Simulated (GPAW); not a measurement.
Two runs on WSe2 (P6_3/mmc).

The database entry behind the starting cell differs from later determinations by our own check (a about 0.2 % long), so it need not match the best structure at ambient conditions.

```xyz
6
Lattice="3.2900 0.0000 0.0000 -1.6450 2.8492 0.0000 0.0000 0.0000 12.9700" Properties=species:S:1:pos:R:3 pbc="T T T"
W     0.0000    1.8995    3.2425
W     1.6450    0.9497    9.7275
Se    0.0000    1.8995    8.0544
Se    1.6450    0.9497    1.5694
Se    0.0000    1.8995   11.4006
Se    1.6450    0.9497    4.9156
```

The cell and positions come from the Crystallography Open Database and are kept as given unless a step says otherwise. Spin-orbit coupling is left out unless a run names it.

The first (GPAW, G0W0 on PBE, PAW, 6×6×1 mesh, 276 bands, screening to 100 eV, Godby-Needs plasmon pole) moved the gap on the mesh from 0.97 eV to 1.25 eV.

Question: What gap does the second give (GPAW, G0W0 on PBE, PAW, 6×6×1 mesh, 276 bands, screening to 100 eV, full frequency, Hilbert transform)?

1.24 eV, that is −0.02 eV from the first. These two treatments agree here; that need not hold for other pole counts or grids.

These stock PAW sets were not made for GW; the filled d or f shell of Se and W lies in the frozen core, which bears on start and correction.

In the G0W0 run levels were corrected at 3 k points alone, so a gap called «on the mesh» is the least over those, and an edge elsewhere would be missed.

Wall times in the study that this comes from, which may hold more runs than are used here (GPAW, PBE, WSe2, 6 atoms, k-mesh 6×6×1, cutoff 450 eV), all on 4 MPI ranks of Arm Neoverse V1, shared host:

| run | bands | screening cutoff | frequencies | wall time |
| --- | --- | --- | --- | --- |
| states at fixed density | 286 | – | – | 41 s |
| G0W0 | 276 | 100 eV | plasmon pole | 2.8 min |
| G0W0 | 276 | 100 eV | full frequency | 5.6 min |

Each time is that of one step. Some steps read the files of earlier runs, which need not all be listed here.

[Paths, hosts, dates, memory and timing lines, banners, echoed tables and standing remarks are left out of the program output.]

[Logs are printed without paths, hosts, clocks, repeated set-up lines and the standing remarks that a program may print on its own settings, such as how far it seeks lower states.]

[Runs of the session that timed out or met a known fault of the program may be left out.]

[Hosts, paths, dates, database ids (printed as entryN), source tags and the programs' standing remarks are cut or masked in the printed files.]
